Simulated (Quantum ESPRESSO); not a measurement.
# GaP (F-43m): what a setting does to the phonons

Aim: how the phonons of GaP (F-43m) move with one setting, and at what cost.

Calculated with Quantum ESPRESSO 7.5; DFT LDA, scalar-relativistic, plane waves, PseudoDojo norm-conserving pseudopotentials.

The experiments to compare with:

“Temperature dependence of the optical phonon reflection band in GaP” (2021, arxiv:2105.06662) quotes from earlier work for GaP, zinc blende (literature value (Ref. 21), 300 K): Raman mode (TO at Gamma) 367.3 cm⁻¹; infrared mode (TO at Gamma) 366.3 ± 0.3 cm⁻¹.

### Step 1. Set-up

The structure is cubic, space group F-43m (No. 216). Conventional cell: a = 5.451 Å, b = 5.451 Å, c = 5.451 Å, α = 90.00°, β = 90.00°, γ = 90.00°. Ga has 4 P at 2.36 Å nearest. Nearest to P lie 4 Ga at 2.36 Å. Farther neighbours are not listed.

### Step 2. A probe with smearing

Before anything dear is run, a loose run with smearing shows whether this is a metal and how far the cell is from rest.

The input, probe.in:

```
&control
   calculation = 'scf'
   prefix = 'x'
   outdir = './tmp'
   pseudo_dir = './pseudo'
   tprnfor = .true.
   tstress = .true.
   verbosity = 'high'
/
&system
   ibrav = 2
   celldm(1) = 10.29995224
   nat = 2
   ntyp = 2
   ecutwfc = 80.0
   occupations = 'smearing'
   smearing = 'gaussian'
   degauss = 0.01
/
&electrons
   conv_thr = 1.0d-07
   mixing_beta = 0.7
   electron_maxstep = 100
/
ATOMIC_SPECIES
 Ga     69.7230  Ga.upf
 P      30.9738  P.upf
ATOMIC_POSITIONS crystal
 Ga     0.000000000   0.000000000   0.000000000
 P      0.250000000   0.250000000   0.250000000
K_POINTS automatic
 6 6 6 0 0 0
```

The run is started by

```sh
OMP_NUM_THREADS=1 mpirun -n 4 pw.x -nk 4 -in probe.in > probe.out
```

The log of the run:

```text
[banners, grids, parts of the stress and lines that vanish by symmetry left out]
Program PWSCF v.7.5
     bravais-lattice index     =            2
     lattice parameter (alat)  =      10.3000  a.u.
[...]
kinetic-energy cutoff     =      80.0000  Ry
     charge density cutoff     =     320.0000  Ry
     scf convergence threshold =      1.0E-07
[...]
Exchange-correlation= SLA  PW   NOGX NOGC
                           (   1   4   0   0   0   0   0)
[...]
24 Sym. Ops. (no inversion) found
[...]
(     0          1          0      )
                  (     0          0          1      )
[...]
(  0.0000000  1.0000000  0.0000000 )
                  (  0.0000000  0.0000000  1.0000000 )
[...]
(     1          0         -1      )
                  (     0          0         -1      )
[...]
(  0.0000000  1.0000000  0.0000000 )
[...]
(    -1          0          1      )
                  (    -1          0          0      )
[...]
(  0.0000000  0.0000000  1.0000000 )
                  (  0.0000000 -1.0000000  0.0000000 )
[...]
number of k points=    16  Gaussian smearing, width (Ry)=  0.0100
[...]
End of self-consistent calculation
[...]
the Fermi energy is     8.2342 ev
!    total energy              =    -166.69658619 Ry
[...]
convergence has been achieved in   6 iterations
[...]
atom    1 type  1   force =     0.00000000    0.00000000    0.00000000
     atom    2 type  2   force =    -0.00000000   -0.00000000   -0.00000000
[...]
Total force =     0.000000     Total SCF correction =     0.000000
[...]
total   stress  (Ry/bohr**3)                   (kbar)     P=      -29.08
[...]
XML data file, charge density, pseudopotentials, collected wavefunctions

   JOB DONE.
```

It took 3.3 s on 4 MPI ranks of Intel Xeon Platinum 8488C (Sapphire Rapids), shared host; 11 s of CPU time.

This step gave:

```
volume per atom   : 20.24 Å³
pressure          : -2.908 GPa
gap on the k-mesh : 1.498 eV
```

A gap of 1.5 eV opens on this mesh, so the crystal is taken as an insulator; the start stands at -2.9 GPa.

### Step 3. Relaxation

The relaxation runs at a cutoff a fifth above that of the response, since stress converges more slowly with the basis than frequencies do. Forces and stress are brought to rest with tight thresholds.

The input, relax.in:

```
&control
   calculation = 'vc-relax'
   prefix = 'x'
   outdir = './tmp'
   pseudo_dir = './pseudo'
   tprnfor = .true.
   tstress = .true.
   forc_conv_thr = 2.0d-05
   etot_conv_thr = 1.0d-07
   nstep = 40
/
&system
   ibrav = 2
   celldm(1) = 10.29995224
   nat = 2
   ntyp = 2
   ecutwfc = 96
   occupations = 'fixed'
   nbnd = 11
/
&electrons
   conv_thr = 1.0d-11
   mixing_beta = 0.7
   electron_maxstep = 100
/
&ions
/
&cell
   press_conv_thr = 0.2
/
ATOMIC_SPECIES
 Ga     69.7230  Ga.upf
 P      30.9738  P.upf
ATOMIC_POSITIONS crystal
 Ga     0.000000000   0.000000000   0.000000000
 P      0.250000000   0.250000000   0.250000000
K_POINTS automatic
 8 8 8 0 0 0
```

The run is started by

```sh
OMP_NUM_THREADS=1 mpirun -n 4 pw.x -nk 4 -in relax.in > relax.out
```

The log of the run:

```text
[banners, grids, parts of the stress and lines that vanish by symmetry left out]
[banner, memory and clock lines left out]
Program PWSCF v.7.5

[...]
kinetic-energy cutoff     =      96.0000  Ry
     charge density cutoff     =     384.0000  Ry
     scf convergence threshold =      1.0E-11
[...]
energy convergence thresh.=      1.0E-07
     force convergence thresh. =      2.0E-05
     press convergence thresh. =      2.0E-01
     Exchange-correlation= SLA  PW   NOGX NOGC
                           (   1   4   0   0   0   0   0)
[...]
24 Sym. Ops. (no inversion) found
[...]
number of k points=    29
[...]
End of self-consistent calculation
[...]
highest occupied, lowest unoccupied level (ev):     7.3597    8.8595
!    total energy              =    -166.69775683 Ry
[...]
convergence has been achieved in  10 iterations
[...]
atom    1 type  1   force =     0.00000000    0.00000000   -0.00000000
     atom    2 type  2   force =    -0.00000000   -0.00000000    0.00000000
     Total force =     0.000000     Total SCF correction =     0.000000
[...]
total   stress  (Ry/bohr**3)                   (kbar)     P=      -29.11
[...]
number of bfgs steps    =   0
[...]
CELL_PARAMETERS (alat= 10.29995224)
[...]
ATOMIC_POSITIONS (crystal)
Ga              -0.0000000000       -0.0000000000        0.0000000000
P                0.2500000000        0.2500000000        0.2500000000
[...]
New effective cutoffs (rho, wfc):  386.36   96.94
[...]
End of self-consistent calculation
[...]
highest occupied, lowest unoccupied level (ev):     7.5560    9.0336
!    total energy              =    -166.69839493 Ry
[...]
convergence has been achieved in   7 iterations
[...]
atom    1 type  1   force =     0.00000000    0.00000000    0.00000000
     atom    2 type  2   force =     0.00000000    0.00000000    0.00000000
     Total force =     0.000000     Total SCF correction =     0.000000
[...]
total   stress  (Ry/bohr**3)                   (kbar)     P=      -17.27
[...]
number of bfgs steps    =   1
[...]
CELL_PARAMETERS (alat= 10.29995224)
[...]
ATOMIC_POSITIONS (crystal)
Ga              -0.0000000000       -0.0000000000        0.0000000000
P                0.2500000000        0.2500000000        0.2500000000
[...]
New effective cutoffs (rho, wfc):  391.89   98.32
[...]
End of self-consistent calculation
[...]
highest occupied, lowest unoccupied level (ev):     7.8428    9.2779
!    total energy              =    -166.69871300 Ry
[...]
convergence has been achieved in   9 iterations
[...]
atom    1 type  1   force =     0.00000000   -0.00000000   -0.00000000
     atom    2 type  2   force =    -0.00000000    0.00000000    0.00000000
     Total force =     0.000000     Total SCF correction =     0.000000
[...]
total   stress  (Ry/bohr**3)                   (kbar)     P=        1.15
[...]
number of bfgs steps    =   2
[...]
CELL_PARAMETERS (alat= 10.29995224)
[...]
ATOMIC_POSITIONS (crystal)
[...]
New effective cutoffs (rho, wfc):  391.54   98.24
[...]
End of self-consistent calculation
[...]
highest occupied, lowest unoccupied level (ev):     7.8248    9.2627
!    total energy              =    -166.69871431 Ry
[...]
convergence has been achieved in   7 iterations
[...]
atom    1 type  1   force =     0.00000000    0.00000000   -0.00000000
     atom    2 type  2   force =    -0.00000000   -0.00000000   -0.00000000
     Total force =     0.000000     Total SCF correction =     0.000000
[...]
total   stress  (Ry/bohr**3)                   (kbar)     P=       -0.04
[...]
number of bfgs steps    =   3
[...]
small trust_radius: resetting bfgs history
[...]
CELL_PARAMETERS (alat= 10.29995224)
[...]
ATOMIC_POSITIONS (crystal)
[...]
New effective cutoffs (rho, wfc):  391.55   98.24
[...]
End of self-consistent calculation
[...]
highest occupied, lowest unoccupied level (ev):     7.8251    9.2629
!    total energy              =    -166.69871431 Ry
[...]
convergence has been achieved in   4 iterations
[...]
atom    1 type  1   force =     0.00000000   -0.00000000    0.00000000
     atom    2 type  2   force =    -0.00000000    0.00000000   -0.00000000
     Total force =     0.000000     Total SCF correction =     0.000000
[...]
total   stress  (Ry/bohr**3)                   (kbar)     P=       -0.02
[...]
bfgs converged in   5 scf cycles and   4 bfgs steps
[...]
End of BFGS Geometry Optimization
     Final enthalpy           =    -166.6987143098 Ry
     File ./tmp/x.bfgs deleted, as requested
[...]
CELL_PARAMETERS (alat= 10.29995224)
[...]
ATOMIC_POSITIONS (crystal)
Ga              -0.0000000000       -0.0000000000        0.0000000000
P                0.2500000000        0.2500000000        0.2500000000
[...]
Final scf calculation at the relaxed structure.
[...]
kinetic-energy cutoff     =      96.0000  Ry
     charge density cutoff     =     384.0000  Ry
     scf convergence threshold =      1.0E-13
[...]
press convergence thresh. =      2.0E-01
     Exchange-correlation= SLA  PW   NOGX NOGC
                           (   1   4   0   0   0   0   0)
[...]
24 Sym. Ops. (no inversion) found
[...]
number of k points=    29
[...]
End of self-consistent calculation
[...]
highest occupied, lowest unoccupied level (ev):     7.8251    9.2629
!    total energy              =    -166.69871222 Ry
[...]
convergence has been achieved in  13 iterations
[...]
atom    1 type  1   force =    -0.00000000    0.00000000    0.00000000
     atom    2 type  2   force =    -0.00000000    0.00000000   -0.00000000
     Total force =     0.000000     Total SCF correction =     0.000000
[...]
total   stress  (Ry/bohr**3)                   (kbar)     P=       -0.02
[...]
XML data file, charge density, pseudopotentials, collected wavefunctions
```

Elapsed: 27 s, on 4 MPI ranks.

Relaxation path:

```csv
step,energy less that of the first step (eV),largest force (eV/Å),pressure (GPa),volume (Å³)
1,0.0000,0.0000,-2.91,40.48
2,-0.0087,0.0000,-1.73,39.88
3,-0.0130,0.0000,0.11,39.04
4,-0.0130,0.0000,0.00,39.09
5,-0.0130,0.0000,0.00,39.09
6,-0.0130,0.0000,0.00,39.09
```

```csv
"conventional cell, symmetrised",before,after,change
a (Å),5.451,5.387,-1.2 %
b (Å),5.451,5.387,-1.2 %
c (Å),5.451,5.387,-1.2 %
volume (Å³/atom),20.24,19.55,-3.4 %
```

Final coordinates:

```
Ga P
1.0
    -2.69373    0.00000    2.69373
     0.00000    2.69373    2.69373
    -2.69373    2.69373    0.00000
Ga P
1 1
Cartesian
  0.0000 0.0000 0.0000
  -1.3469 1.3469 1.3469
```

The last row of the table of steps is pw.x's closing run on a basis chosen anew for the final cell, so its energy can jump.

This step gave:

```
volume per atom   : 19.55 Å³
pressure          : -0.002 GPa
gap on the k-mesh : 1.438 eV
```

The volume changes by -3.4 % from the cell with which this run began.

### Step 4. Ground state

Perturbation theory inherits every error of the wavefunctions, so the threshold is set near the limit of the arithmetic. With a gap, occupations are fixed, which also allows the response to an electric field.

The input, scf.in:

```
&control
   calculation = 'scf'
   prefix = 'x'
   outdir = './tmp'
   pseudo_dir = './pseudo'
   tprnfor = .true.
   tstress = .true.
/
&system
   ibrav = 2
   celldm(1) = 10.1808274
   nat = 2
   ntyp = 2
   ecutwfc = 80.0
   occupations = 'fixed'
   nbnd = 11
/
&electrons
   conv_thr = 1.0d-12
   mixing_beta = 0.7
   electron_maxstep = 100
/
ATOMIC_SPECIES
 Ga     69.7230  Ga.upf
 P      30.9738  P.upf
ATOMIC_POSITIONS crystal
 Ga     0.000000000   0.000000000   0.000000000
 P      0.250000000   0.250000000   0.250000000
K_POINTS automatic
 8 8 8 0 0 0
```

The run is started by

```sh
OMP_NUM_THREADS=1 mpirun -n 4 pw.x -nk 4 -in scf.in > scf.out
```

The log of the run:

```text
[banners, grids, parts of the stress and lines that vanish by symmetry left out]
[banner, memory and clock lines left out]
Program PWSCF v.7.5

[...]
kinetic-energy cutoff     =      80.0000  Ry
     charge density cutoff     =     320.0000  Ry
     scf convergence threshold =      1.0E-12
[...]
Exchange-correlation= SLA  PW   NOGX NOGC
                           (   1   4   0   0   0   0   0)
[...]
24 Sym. Ops. (no inversion) found
[...]
number of k points=    29
[...]
End of self-consistent calculation
[...]
highest occupied, lowest unoccupied level (ev):     7.8252    9.2629
!    total energy              =    -166.69867242 Ry
[...]
convergence has been achieved in  11 iterations
[...]
atom    1 type  1   force =    -0.00000000   -0.00000000    0.00000000
     atom    2 type  2   force =     0.00000000    0.00000000    0.00000000
     Total force =     0.000000     Total SCF correction =     0.000000
[...]
total   stress  (Ry/bohr**3)                   (kbar)     P=       -0.29
[...]
XML data file, charge density, pseudopotentials, collected wavefunctions
```

The job ended after 6.4 s (4 MPI ranks; 25 s of CPU time).

Read from the output:

```yaml
pressure: -0.02900 GPa
```

The cell stands at -0.029 GPa, close enough for phonons.

[end of part 1 of 3]

[Host names and launcher messages were left out of these logs when they were recorded.]

[Logs are printed without paths, hosts, clocks, repeated set-up lines and the standing remarks that a program may print on its own settings, such as how far it seeks lower states.]

[Hosts, paths, dates, database ids (printed as entryN), source tags and the programs' standing remarks are cut or masked in the printed files.]
